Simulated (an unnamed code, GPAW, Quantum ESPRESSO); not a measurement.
# HfB2: valence-band photoemission, part 3 of 8

Wanted: projected DOS of HfB2, weighted into photoemission and X-ray emission spectra, at several levels of theory.

unnamed code, Quantum ESPRESSO 7.5 and GPAW 26.7.0; DFT, PBE, plane-wave PAW, default files, scalar-relativistic (the session's first sound run).

So far. Step 2 (Self-consistent run, DOS and bands): The DOS rests on a finite mesh, so a small value at the Fermi level is uncertain. At the Fermi level the DOS is 0.26 states/eV a cell, and on the broadened curves Hf 5d holds 71 % of the total there.

## 5. With LDA

This step: DFT, LDA, plane-wave PAW, default files, scalar-relativistic (unnamed code).

The run is repeated with LDA on the same cell, to see how much the levels hang on the functional.

input.yaml

```yaml
crystal:
  lattice:
    - [3.14, 0.0, 0.0]
    - [-1.57, 2.7193197679, 0.0]
    - [0.0, 0.0, 3.48]
  atoms:
    - { symbol: Hf, position: [0.0, 0.0, 0.0] }
    - { symbol: B, position: [0.6666666667, 0.3333333333, 0.5] }
    - { symbol: B, position: [0.3333333333, 0.6666666667, 0.5] }
kpoints:
  mp_grid: { grid: [12, 12, 10] }
  band_path:
    path:
      - [[0.0, 0.0, 0.0], [0.5, 0.0, 0.0], [0.333333, 0.333333, 0.0], [0.0, 0.0, 0.0], [0.0, 0.0, 0.5], [0.5, 0.0, 0.5], [0.333333, 0.333333, 0.5], [0.0, 0.0, 0.5]]
      - [[0.5, 0.0, 0.5], [0.5, 0.0, 0.0]]
      - [[0.333333, 0.333333, 0.5], [0.333333, 0.333333, 0.0]]
    npoints: 10
scf:
  occupations: { method: fermi_dirac, width: 0.05 }
  n_extra_bands: 10
hamiltonian:
  xc: lda
  pseudopotentials: { kind: paw }
output:
  forces: true
  stress: true
  dos:
    projected: true
    de: 0.05
    e_range: [-30, 12]
    nscf_kmesh: { grid: [24, 24, 18] }
  fatbands: true
```

Launch:

```sh
$ dft run input.yaml --threads 4 --pin off --max-ram 8192MiB --backend cpu --events-out ev --progress --plain --runs-dir out
```

Numbers of over 12 decimals in the logs are rounded to 6 here.

Log:

```text
[...]
Crystal: 3 atoms, lattice volume = 29.715 Å³
Basis set: ecut = 420 eV, 563 PW (Γ)
Bands: 26, of which v1, the nominal top of the filled ones, is band 16 counted from 1 (15 counted from 0)
Symmetry: 24 space group operations
[...]
k-points: 114 of 1440
[...]
SCF iter   1: F=—  HF=-15779.664507 eV  |F-HF|=—  |Δ(HF+E_count)|=         —  Δρ=6.05e-3  dr2=1.46e-2  ethr=1.77e-3  ⟨swp⟩=5.0  Hψ=11803  notcnv=0  defer=85
[...]
SCF iter   6: F=-15779.659860 eV  HF=-15779.659860 eV  |F-HF|=6.22e-10  |Δ(HF+E_count)|=   5.15e-8  Δρ=2.49e-6  dr2=5.38e-10  ethr=3.13e-10  ⟨swp⟩=7.7  Hψ=11988  notcnv=0
SCF 1 converged in 6 iterations: F = -15779.659860 eV  dr2 = 5.38e-10
[...]
SCF converged after 6 iterations
Free energy (F): -15779.659860 eV
[...]
Internal energy: -15779.657178 eV  (E = F + TS)
E sigma→0 (E₀):  -15779.658519 eV
Entropy (-TS):   -0.002681 eV (-0.894 meV/atom)
Fermi energy:    20.305203 eV
[...]
--- Stress (GPa, compression-positive) ---
      -10.017570       0.000000       0.000000
        0.000000     -10.017570       0.000000
        0.000000       0.000000     -10.498471
  P = ⅓ Tr σ = -10.1779 GPa (-101.779 kbar)
--- Band table (eV; the first three rows and the last of 114) ---
  k-point 0: bands = [... 12 lower, 17.1673, 17.2879, 17.2879, 17.5205, 24.0962, 24.0962, 24.7476, 24.7476, ... 6 higher]
  k-point 1: bands = [... 12 lower, 16.0706, 17.3908, 17.3908, 18.5582, 23.1130, 23.1130, 24.4155, 24.4155, ... 6 higher]
  k-point 2: bands = [... 12 lower, 14.7732, 17.6928, 17.6928, 19.7261, 21.9917, 21.9917, 23.5811, 23.5811, ... 6 higher]
  k-point 113: bands = [... 12 lower, 11.2176, 14.7553, 17.0741, 17.0741, 24.5402, 25.5391, 27.0685, 27.0685, ... 6 higher]
```

Wall time 4.3 s (4 threads of AMD EPYC 7B13 (Zen 3), shared host); peak memory 0.53 GiB; 15 s of CPU time.

Numbers from this step:

| Property | Result |
| --- | --- |
| free energy | -15779.6599 eV |
| energy at zero smearing | -15779.6585 eV |
| smearing term TS | 0.002681 eV |
| Fermi energy | 20.31 eV |
| pressure | -10.18 GPa |
| DOS at the Fermi level | 0.263 states/eV/cell |

Electronic bands along the path, in eV, zero at the Fermi level; # counts the bands kept:

```
    point     #9    #10    #11    #12    #13   #14   #15   #16
        Γ  -3.07  -2.95  -2.95  -2.72   3.86  3.86  4.51  4.51
  halfway  -5.53  -3.57  -3.08  -2.32   2.06  3.17  3.70  3.82
        M  -8.85  -4.17  -3.40  -2.93   2.15  2.59  5.47  5.56
  halfway  -8.67  -5.55  -3.78  -0.80  -0.60  3.32  4.83  6.02
        K  -8.14  -7.75  -2.63  -2.63   1.67  1.67  3.33  9.24
  halfway  -5.74  -4.21  -3.64  -1.38   1.50  1.53  4.32  6.05
        Γ  -3.07  -2.95  -2.95  -2.72   3.86  3.86  4.51  4.51
  halfway  -6.11  -2.33  -2.33   0.07   1.29  1.29  2.83  2.83
        A  -8.37  -1.18  -1.18   0.22   0.22  0.88  0.88  2.08
  halfway  -6.61  -5.03  -3.86  -1.77   2.73  2.75  3.05  4.35
        L  -7.38  -5.00  -4.75  -2.63   3.99  4.12  6.08  7.08
  halfway  -7.88  -5.28  -4.09  -2.84   4.17  5.41  6.36  6.64
        H  -9.02  -5.48  -3.16  -3.16   4.30  5.30  6.83  6.83
  halfway  -6.07  -5.57  -4.38  -2.17   2.86  3.77  3.83  4.50
        A  -8.37  -1.18  -1.18   0.22   0.22  0.88  0.88  2.08
jump to L  -7.38  -5.00  -4.75  -2.63   3.99  4.12  6.08  7.08
  halfway  -8.80  -4.32  -3.33  -3.31   1.39  4.57  5.80  6.74
        M  -8.85  -4.17  -3.40  -2.93   2.15  2.59  5.47  5.56
jump to H  -9.02  -5.48  -3.16  -3.16   4.30  5.30  6.83  6.83
  halfway  -8.60  -6.74  -3.00  -3.00   3.80  3.80  3.96  7.09
        K  -8.14  -7.75  -2.63  -2.63   1.67  1.67  3.33  9.24
```

Of the projections kept (Hf s, Hf d, Hf f, B s, B p, not projected), the largest for each band there; the rest of the weight can lie on other orbitals:

```
point         #9        #10        #11        #12        #13        #14        #15        #16
    Γ  Hf d 0.86   B p 0.64   B p 0.64   B p 0.95  Hf d 1.00  Hf d 1.00  Hf d 0.64  Hf d 0.64
    M   B s 0.58  Hf d 0.52   B p 0.97  Hf d 0.87   B p 0.95  Hf d 0.98  Hf d 0.64  Hf d 0.92
    K   B p 0.41   B p 0.73  Hf d 0.53  Hf d 0.53  Hf d 0.75  Hf d 0.75  Hf d 0.79   B p 0.52
    Γ  Hf d 0.86   B p 0.64   B p 0.64   B p 0.95  Hf d 1.00  Hf d 1.00  Hf d 0.64  Hf d 0.64
    A   B p 0.61   B p 0.99   B p 0.99  Hf d 0.69  Hf d 0.69  Hf d 0.99  Hf d 0.99  Hf d 0.84
    L   B p 0.70   B p 0.72  Hf d 0.61   B p 0.92  Hf d 0.80   B s 0.63  Hf d 1.00  Hf d 0.55
```

The DOS has structure finer than the step of the table below, so its rows give means over 2 eV, whole bins alone (the curve runs from -15.1 to 11.9 eV). Peaks (eV: height): total -11.8: 96.9; Hf 4f -11.8: 96.5; B 2p -3.8: 1.89, -3.0: 1.09, 7.2: 0.612, 10.9: 0.638; Hf 5d -3.8: 0.889, -2.9: 0.674, 4.3: 1.12, 6.4: 0.861; B 2s -11.9: 0.344, -11.1: 0.332, 7.1: 0.355, 7.5: 0.395.

* holds the states left over by the projection beside any projected weight of its own. Table of DOS by E, zero at the Fermi level; means over each step; values in states/eV/cell:

```
E (eV)   total    Hf 4f     B 2p   Hf 5d     B 2s    Hf 6s   Hf 6p*
   -14  0.0291        0  0.00192  6.4e-4   0.0140   0.0122   2.7e-4
   -12    7.33     6.97   0.0856  0.0331    0.173   0.0615   0.0133
   -10   0.617   0.0118    0.190   0.148    0.225   0.0238   0.0174
    -8   0.566  0.00549    0.284   0.106    0.140   0.0169   0.0138
    -6   0.842  0.00350    0.539   0.168   0.0765   0.0375   0.0170
    -4    1.55  0.00379     1.00   0.444   0.0376   0.0270   0.0337
    -2   0.943  0.00193    0.385   0.528  0.00539  0.00757   0.0155
     0   0.342   7.0e-4   0.0922   0.240  0.00118  0.00241  0.00510
     2    1.05  0.00164    0.282   0.677   0.0466   0.0133   0.0294
     4    1.51  0.00110    0.306   0.991    0.110   0.0416   0.0596
     6    1.72   9.5e-4    0.432   0.828    0.239    0.128   0.0903
     8    1.60   6.5e-4    0.546   0.422    0.332    0.157    0.145
    10    1.31   3.8e-4    0.478   0.197    0.228    0.155    0.250
```

The two runs compared:

```
                               quantity  this run  base run  difference
DOS at the Fermi level (states/eV/cell)     0.263    0.2638     -8.0e-4
```

## 6. The same cell in Quantum ESPRESSO

This step: DFT, PBE, plane waves, ultrasoft GBRV pseudopotentials, scalar-relativistic (Quantum ESPRESSO 7.5).

The main run's cell is run in Quantum ESPRESSO, with other potentials, to see which digits hang on the program.

scf.in

```
&control
  calculation = 'scf'
  prefix = 'pes'
  outdir = './tmp'
  pseudo_dir = './pp'
  tprnfor = .true.
  tstress = .true.
/
&system
  ibrav = 0
  nat = 3
  ntyp = 2
  ecutwfc = 40.0
  ecutrho = 200.0
  occupations = 'smearing'
  nbnd = 19
  smearing = 'fd'
  degauss = 0.00367
/
&electrons
  conv_thr = 3e-09
  mixing_beta = 0.5
  electron_maxstep = 120
/
ATOMIC_SPECIES
Hf 178.4900 hf_pbe_v1.uspp.F.UPF
B 10.8100 b_pbe_v1.4.uspp.F.UPF
CELL_PARAMETERS angstrom
 3.140000000 0.000000000 0.000000000
 -1.570000000 2.719319768 0.000000000
 0.000000000 0.000000000 3.480000000
ATOMIC_POSITIONS crystal
Hf 0.000000000 0.000000000 0.000000000
B 0.666666667 0.333333333 0.500000000
B 0.333333333 0.666666667 0.500000000
K_POINTS automatic
12 12 10 0 0 0
```

Launch:

```sh
$ OMP_NUM_THREADS=1 mpirun -n 4 pw.x -nk 4 -in scf.in > scf.out
```

Log:

```text
Program PWSCF v.7.5 starts

     This program is part of the open-source Quantum ESPRESSO suite
     for quantum simulation of materials; please cite
         "P. Giannozzi et al., J. Phys.:Condens. Matter 21 395502 (2009);
         "P. Giannozzi et al., J. Phys.:Condens. Matter 29 465901 (2017);
         "P. Giannozzi et al., J. Chem. Phys. 152 154105 (2020);
          URL
     in publications or presentations arising from this work. More details at

     Parallel version (MPI & OpenMP), running on       4 processor cores
     Number of MPI processes:                 4
     Threads/MPI process:                     1

     MPI processes distributed on     1 nodes
     109182 MiB available memory on the printing compute node when the environment starts

     Current dimensions of program PWSCF are:
     Max number of different atomic species (ntypx) = 10
     Max number of k-points (npk) =  40000
     Max angular momentum in pseudopotentials (lmaxx) =  4
     Message from routine setup:
     using ibrav=0 with symmetry is DISCOURAGED, use correct ibrav instead

     K-points division:     npool     =       4
     Subspace diagonalization in iterative solution of the eigenvalue problem:
     a serial algorithm will be used

     G-vector sticks info
     --------------------
     sticks:   dense  smooth     PW     G-vecs:    dense   smooth      PW
     Sum         499     379    121                 9623     6885    1263

     Using Slab Decomposition

     bravais-lattice index     =            0
     lattice parameter (alat)  =       5.9337  a.u.
     unit-cell volume          =     200.5237 (a.u.)^3
     number of atoms/cell      =            3
     number of atomic types    =            2
     number of electrons       =        18.00
     number of Kohn-Sham states=           19
     kinetic-energy cutoff     =      40.0000  Ry
     charge density cutoff     =     200.0000  Ry
     scf convergence threshold =      3.0E-09
     mixing beta               =       0.5000
     number of iterations used =            8  plain     mixing
     Exchange-correlation=  SLA  PW   PBX  PBC
                           (   1   4   3   4   0   0   0)

     celldm(1)=   5.933740  celldm(2)=   0.000000  celldm(3)=   0.000000
     celldm(4)=   0.000000  celldm(5)=   0.000000  celldm(6)=   0.000000

     crystal axes: (cart. coord. in units of alat)
               a(1) = (   1.000000   0.000000   0.000000 )
               a(2) = (  -0.500000   0.866025   0.000000 )
               a(3) = (   0.000000   0.000000   1.108280 )

     reciprocal axes: (cart. coord. in units 2 pi/alat)
               b(1) = (  1.000000  0.577350 -0.000000 )
               b(2) = (  0.000000  1.154701  0.000000 )
               b(3) = (  0.000000 -0.000000  0.902299 )

     PseudoPot. # 1 for Hf read from file:
     ./pp/hf_pbe_v1.uspp.F.UPF
     Pseudo is Ultrasoft + core correction, Zval = 12.0
     Generated by new atomic code, or converted to UPF format
     Using radial grid of  921 points,  8 beta functions with:
                l(1) =   0
                l(2) =   0
                l(3) =   0
                l(4) =   1
                l(5) =   1
                l(6) =   2
                l(7) =   2
                l(8) =   3
     Q(r) pseudized with  6 coefficients,  rinner =    1.200   1.200   1.200
                                                       1.200   1.200   1.200
                                                       1.200

     PseudoPot. # 2 for B  read from file:
     ./pp/b_pbe_v1.4.uspp.F.UPF
     Pseudo is Ultrasoft + core correction, Zval =  3.0
     Generated by new atomic code, or converted to UPF format
     Using radial grid of  781 points,  4 beta functions with:
                l(1) =   0
                l(2) =   0
                l(3) =   1
                l(4) =   1
     Q(r) pseudized with  8 coefficients,  rinner =    1.100   1.100   1.100

     atomic species   valence    mass     pseudopotential
     Hf               12.00   178.49000     Hf( 1.00)
     B                 3.00    10.81000     B ( 1.00)

     24 Sym. Ops., with inversion, found

   Cartesian axes

     site n.     atom                  positions (alat units)
         1        Hf     tau(   1) = (   0.0000000   0.0000000   0.0000000  )
         2        B      tau(   2) = (   0.5000000   0.2886751   0.5541401  )
         3        B      tau(   3) = (  -0.0000000   0.5773503   0.5541401  )

     number of k points=   114  Fermi-Dirac smearing, width (Ry)=  0.0037

     Number of k-points >= 100: set verbosity='high' to print them.

     Dense  grid:     9623 G-vectors     FFT dimensions: (  27,  27,  30)

     Smooth grid:     6885 G-vectors     FFT dimensions: (  24,  24,  27)

     Check: negative core charge=   -0.000011

     Initial potential from superposition of free atoms

     starting charge      15.9994, renormalised to      18.0000

     negative rho (up, down):  1.140E-01 0.000E+00
     Starting wfcs are   21 randomized atomic wfcs

     Self-consistent Calculation

     iteration #  1     ecut=    40.00 Ry     beta= 0.50
     Davidson diagonalization with overlap
     ethr =  1.00E-02,  avg # of iterations =  3.2

     negative rho (up, down):  1.055E-01 0.000E+00

     total energy              =    -171.43388723 Ry
     estimated scf accuracy    <       2.22337523 Ry

     iteration #  2     ecut=    40.00 Ry     beta= 0.50
     Davidson diagonalization with overlap
     ethr =  1.00E-02,  avg # of iterations =  2.2

     negative rho (up, down):  1.055E-01 0.000E+00

     total energy              =    -171.94765520 Ry
     estimated scf accuracy    <       0.18491339 Ry

     iteration #  3     ecut=    40.00 Ry     beta= 0.50
     Davidson diagonalization with overlap
     ethr =  1.03E-03,  avg # of iterations =  1.4

     negative rho (up, down):  1.061E-01 0.000E+00

     total energy              =    -171.97116143 Ry
     estimated scf accuracy    <       0.01434556 Ry

     iteration #  4     ecut=    40.00 Ry     beta= 0.50
     Davidson diagonalization with overlap
     ethr =  7.97E-05,  avg # of iterations =  2.7

     negative rho (up, down):  1.068E-01 0.000E+00

     total energy              =    -171.97329762 Ry
     estimated scf accuracy    <       0.00078838 Ry

     iteration #  5     ecut=    40.00 Ry     beta= 0.50
     Davidson diagonalization with overlap
     ethr =  4.38E-06,  avg # of iterations =  3.6

     negative rho (up, down):  1.070E-01 0.000E+00

     total energy              =    -171.97343219 Ry
     estimated scf accuracy    <       0.00011150 Ry

     iteration #  6     ecut=    40.00 Ry     beta= 0.50
     Davidson diagonalization with overlap
     ethr =  6.19E-07,  avg # of iterations =  1.7

     negative rho (up, down):  1.070E-01 0.000E+00

     total energy              =    -171.97345935 Ry
     estimated scf accuracy    <       0.00000771 Ry

     iteration #  7     ecut=    40.00 Ry     beta= 0.50
     Davidson diagonalization with overlap
     ethr =  4.28E-08,  avg # of iterations =  1.4

     negative rho (up, down):  1.070E-01 0.000E+00

     total energy              =    -171.97346051 Ry
     estimated scf accuracy    <       0.00000022 Ry

     iteration #  8     ecut=    40.00 Ry     beta= 0.50
     Davidson diagonalization with overlap
     ethr =  1.25E-09,  avg # of iterations =  2.0

     negative rho (up, down):  1.069E-01 0.000E+00

     total energy              =    -171.97346057 Ry
     estimated scf accuracy    <          6.3E-09 Ry

     iteration #  9     ecut=    40.00 Ry     beta= 0.50
     Davidson diagonalization with overlap
     ethr =  3.50E-11,  avg # of iterations =  2.3

     negative rho (up, down):  1.069E-01 0.000E+00

     End of self-consistent calculation

     Number of k-points >= 100: set verbosity='high' to print the bands.

     the Fermi energy is    16.7705 ev

!    total energy              =    -171.97346057 Ry
     estimated scf accuracy    <          3.1E-10 Ry
     smearing contrib. (-TS)   =      -0.00020371 Ry
     internal energy E=F+TS    =    -171.97325686 Ry

     The total energy is F=E-TS. E is the sum of the following terms:
     one-electron contribution =      -4.90303362 Ry
     hartree contribution      =      12.59016586 Ry
     xc contribution           =     -81.96054968 Ry
     ewald contribution        =     -97.69983941 Ry

     convergence has been achieved in   9 iterations

     negative rho (up, down):  1.069E-01 0.000E+00

     Forces acting on atoms (cartesian axes, Ry/au):

     atom    1 type  1   force =    -0.00000000   -0.00000000    0.00000000
     atom    2 type  2   force =    -0.00000000    0.00000000    0.00000000
     atom    3 type  2   force =     0.00000000   -0.00000000    0.00000000

     Total force =     0.000000     Total SCF correction =     0.000000

     Computing stress (Cartesian axis) and pressure

     negative rho (up, down):  1.069E-01 0.000E+00
          total   stress  (Ry/bohr**3)                   (kbar)     P=       11.08
   0.00005953   0.00000000   0.00000000            8.76        0.00        0.00
   0.00000000   0.00005953  -0.00000000            0.00        8.76       -0.00
   0.00000000  -0.00000000   0.00010695            0.00       -0.00       15.73

     XML data file, charge density, pseudopotentials, collected wavefunctions

     Called by init_run:

     Called by electrons:

     Called by c_bands:

     Called by *egterg:

     Called by h_psi:

     General routines

     Parallel routines

=------------------------------------------------------------------------------=
   JOB DONE.
=------------------------------------------------------------------------------=
```

This step gave:

* free energy: -2339.8181 eV
* Fermi energy: 16.77 eV
* pressure: 1.108 GPa

The run ends at a pressure of 1.11 GPa.

[end of part 3 of 8]

[Logs are printed without paths, hosts, clocks, repeated set-up lines and the standing remarks that a program may print on its own settings, such as how far it seeks lower states.]

[Hosts, paths, dates, database ids (printed as entryN), source tags and the programs' standing remarks are cut or masked in the printed files.]

[Maps of the electrostatic potential energy from the unnamed code leave out the sawtooth potential of an applied field or a dipole correction, so their vacuum need not be flat; work functions include it.]

[Peak lists hold at most the 14 tallest peaks of each spectrum; further lines can be left out.]
